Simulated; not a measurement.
# Mn2Sb: parallel and opposed starts, part 2 of 2

A self-consistent run ends on one state, which hangs on the start. Several orders of Mn2Sb are therefore started and their energies compared.

Plane-wave spin-polarised DFT; first run at PBE; each input names its own settings.

So far, largest site moment (μB): step 2 (order 1, typed as ferro ++++) 3.63; step 3 (run 2 (antiferro ++−−)) 3.75; step 4 (order 3, typed as antiferro q=(0,1/2,0) +−+−+−+−) 3.66; step 5 (start 4: antiferro q=(0,0,1/2) +−+−+−−+) 3.59.

## (6) Start 5: antiferro q=(0,0,1/2) +−−++−−+

Level of this step: PBE; plane-wave spin-polarised DFT, collinear, PAW, self-consistent single point; PAW set soft_1.

A self-consistent run from these starting moments shows which magnetic state they lead to.

This order needs a doubled cell of 12 atoms.

Input file input.yaml:

```yaml
crystal:
  lattice:
    - [4.078, 0.0, 0.0]
    - [0.0, 4.078, 0.0]
    - [0.0, 0.0, 13.114]
  atoms:
    - { symbol: Mn, position: [0.0, 0.0, 0.0], spin: 3.5 }
    - { symbol: Mn, position: [0.0, 0.0, 0.5], spin: -3.5 }
    - { symbol: Mn, position: [0.5, 0.5, 0.0], spin: -3.5 }
    - { symbol: Mn, position: [0.5, 0.5, 0.5], spin: 3.5 }
    - { symbol: Mn, position: [0.5, 0.0, 0.14485], spin: 3.5 }
    - { symbol: Mn, position: [0.5, 0.0, 0.64485], spin: -3.5 }
    - { symbol: Mn, position: [0.0, 0.5, 0.35515], spin: -3.5 }
    - { symbol: Mn, position: [0.0, 0.5, 0.85515], spin: 3.5 }
    - { symbol: Sb, position: [0.5, 0.0, 0.36035] }
    - { symbol: Sb, position: [0.5, 0.0, 0.86035] }
    - { symbol: Sb, position: [0.0, 0.5, 0.13965] }
    - { symbol: Sb, position: [0.0, 0.5, 0.63965] }
magnetization:
  spin_polarized: true
kpoints:
  mp_grid: { grid: [8, 8, 4] }
hamiltonian:
  xc: pbe
  pseudopotentials: { kind: paw, paw: { folder: soft_1 } }
scf:
  occupations: { method: fermi_dirac, width: 0.05 }
  lower_state_search: "off"
checkpoint:
  write: ground.run
  compress: false
  write_wavefunctions: false
  write_every: 100000
```

Launch:

```
$ dft run input.yaml --threads 8 --pin off --max-ram 15360MiB --backend cpu --events-out ev --progress --plain --runs-dir out
```

Numbers of over 12 decimals in the logs are rounded to 6 here.

Log:

```text
[...]
Crystal: 12 atoms, lattice volume = 218.087 Å³
Basis set: ecut = 420 eV, 4251 PW (Γ)
Bands: 125, of which v1, the nominal top of the filled ones, is band 90 counted from 1 (89 counted from 0)
Symmetry: 8 space group operations
[...]
k-points: 45 of 256 (time reversal used)
[...]
Starting moments: Σ|m| = 28 μB on 8 of 12 sites
[...]
Free energy (F): -57127.183408 eV
[...]
Internal energy: -57127.076918 eV  (E = F + TS)
E sigma→0 (E₀):  -57127.130163 eV
Entropy (-TS):   -0.106490 eV (-8.874 meV/atom)
Fermi energy:    13.882397 eV
[...]
[key lines of the parts left out:]
SCF converged after 22 iterations
Magnetization: 0.0000 μB (90.0000 up, 90.0000 down)
```

Elapsed: 25 s, on 8 threads of Arm Neoverse V2, shared host; peak memory 2.2 GiB.

The run ends antiferromagnetic, with moments up to 3.65 μB, 0.156 meV an atom above the first run in free energy.

## (7) Start 6: antiferro +−+−

input.yaml, the sections that differ from step 6:

```yaml
crystal:
  lattice:
    - [4.078, 0.0, 0.0]
    - [0.0, 4.078, 0.0]
    - [0.0, 0.0, 6.557]
  atoms:
    - { symbol: Mn, position: [0.0, 0.0, 0.0], spin: 3.5 }
    - { symbol: Mn, position: [0.5, 0.5, 0.0], spin: -3.5 }
    - { symbol: Mn, position: [0.5, 0.0, 0.2897], spin: 3.5 }
    - { symbol: Mn, position: [0.0, 0.5, 0.7103], spin: -3.5 }
    - { symbol: Sb, position: [0.5, 0.0, 0.7207] }
    - { symbol: Sb, position: [0.0, 0.5, 0.2793] }
kpoints:
  mp_grid: { grid: [8, 8, 8] }
# magnetization, hamiltonian, scf, checkpoint: as in step 6
```

Log:

```text
[...]
Crystal: 6 atoms, lattice volume = 109.043 Å³
Basis set: ecut = 420 eV, 2117 PW (Γ)
Bands: 63, of which v1, the nominal top of the filled ones, is band 45 counted from 1 (44 counted from 0)
Symmetry: 4 space group operations
[...]
k-points: 125 of 512 (time reversal used)
[...]
Starting moments: Σ|m| = 14 μB on 4 of 6 sites
[...]
Per-site moments (μB) at R_I (Å): [(2.687328, 1.130539), (-2.687331, 1.130539), (3.623868, 1.149526), (-3.623868, 1.149526), (0.000297479, 1.130539), (-0.000296554, 1.130539)]
Free energy (F): -28563.687654 eV
[...]
Internal energy: -28563.637426 eV  (E = F + TS)
E sigma→0 (E₀):  -28563.662540 eV
Entropy (-TS):   -0.050228 eV (-8.371 meV/atom)
Fermi energy:    13.886945 eV
[...]
[key lines of the parts left out:]
SCF converged after 22 iterations
Magnetization: -0.0000 μB (45.0000 up, 45.0000 down)
```

Elapsed: 32 s, on 8 threads; peak memory 1.4 GiB; 4.2 min of CPU time.

The run ends antiferromagnetic, with moments up to 3.62 μB, 15.8 meV an atom below the first run in free energy.

## (8) Ranking

Lowest of the starts tried; no proof of the ground state. Ranking, by row:

```
                   typed order        final state  order kept  energy over the lowest (meV an atom)  energy (meV a magnetic atom)  largest moment (μB)  net moment (μB a cell)  atoms
                antiferro ++--      ferrimagnetic         yes                                     0                             0                3.747                  -2.195      6
                antiferro +-+-  antiferromagnetic         yes                                 55.65                         83.47                3.624                       0      6
antiferro q=(0,1/2,0) +-+-+-+-  antiferromagnetic         yes                                 61.58                         92.37                3.659                       0     12
                    ferro ++++      ferromagnetic         yes                                 71.48                         107.2                3.626                   12.87      6
antiferro q=(0,0,1/2) +--++--+  antiferromagnetic         yes                                 71.64                         107.5                3.651                       0     12
antiferro q=(0,0,1/2) +-+-+--+  antiferromagnetic         yes                                 76.69                           115                3.594                       0     12
```

## (9) Check by the couplings

Couplings from a run on the lowest state (constrained moments), the nearest shells, then any above a tenth of the largest J:

```
 pair  distance (Å)  mean J (meV)  range within the shell (meV)
Mn–Mn          2.79         -11.0                             0
Mn–Mn          2.88         -34.1                             0
Mn–Mn          3.99        -0.101                             0
Mn–Mn          4.08         -1.28                            14
Mn–Mn          4.77         -6.14                             0
Mn–Mn          4.94         -6.34                             0
Mn–Mn          5.08         -6.91                             0
Mn–Mn          5.77         -1.27                           9.6
Mn–Mn          6.45         -3.75                             0
Mn–Mn          6.56         -4.65                           7.3
```

With E = −Σ J e·e over ordered pairs, summed pair by pair out to 8.65 Å, the orders cost (meV a magnetic atom):

```
                   typed order  self-consistent  from the couplings
                antiferro ++--              0.0                 0.0
                antiferro +-+-             83.5               -46.5
antiferro q=(0,1/2,0) +-+-+-+-             92.4                25.8
                    ferro ++++            107.2               235.0
antiferro q=(0,0,1/2) +--++--+            107.5               -37.8
antiferro q=(0,0,1/2) +-+-+--+            115.0               174.5
```

## (10) Outcome

```
lowest state found                : ferrimagnetic (typed antiferro ++−−)
largest site moment in that state : 3.75 μB
net moment a cell in that state   : -2.19 μB
next state                        : antiferromagnetic, 83.5 meV a magnetic atom higher
```

In words: Of the runs that finished, the ferrimagnetic state from the start «antiferro ++−−» lies lowest, with moments up to 3.75 μB, 83 meV a magnetic atom below the next, an antiferromagnetic state. A coupling run on the lowest state with moments reads a negative rotation (-785 meV a cell at q = (0.00, 0.25, -0.50) of its cell, a point of a coarse mesh), so another order, collinear or not, may lie lower; for orders in the ranking the self-consistent energies outweigh this reading. The couplings rank the orders otherwise than the self-consistent runs; why was not tested.

**Limits.** Only free energies at a smearing of 0.05 eV are compared; with states at the Fermi level the differences shift at zero width. Only 6 distinct end states were reached, which is no proof of the ground state: further patterns and wavevectors are not in the ranking. The cell is a database entry; whether it is the phase that this substance takes at low temperature was not checked, so the results belong to this structure alone. The program's own search for lower states was off in the run that this rests on.

[Logs and program files are shortened in this print: banners, set-up blocks, solver, clock and traceback lines can be left out without a mark of their own.]

[Logs are printed without paths, hosts, clocks, repeated set-up lines and the standing remarks that a program may print on its own settings, such as how far it seeks lower states.]

[Hosts, paths, dates, database ids (printed as entryN), source tags and the programs' standing remarks are cut or masked in the printed files.]

[Where a cell is said to come from a database of computed structures, the database is the Materials Project.]
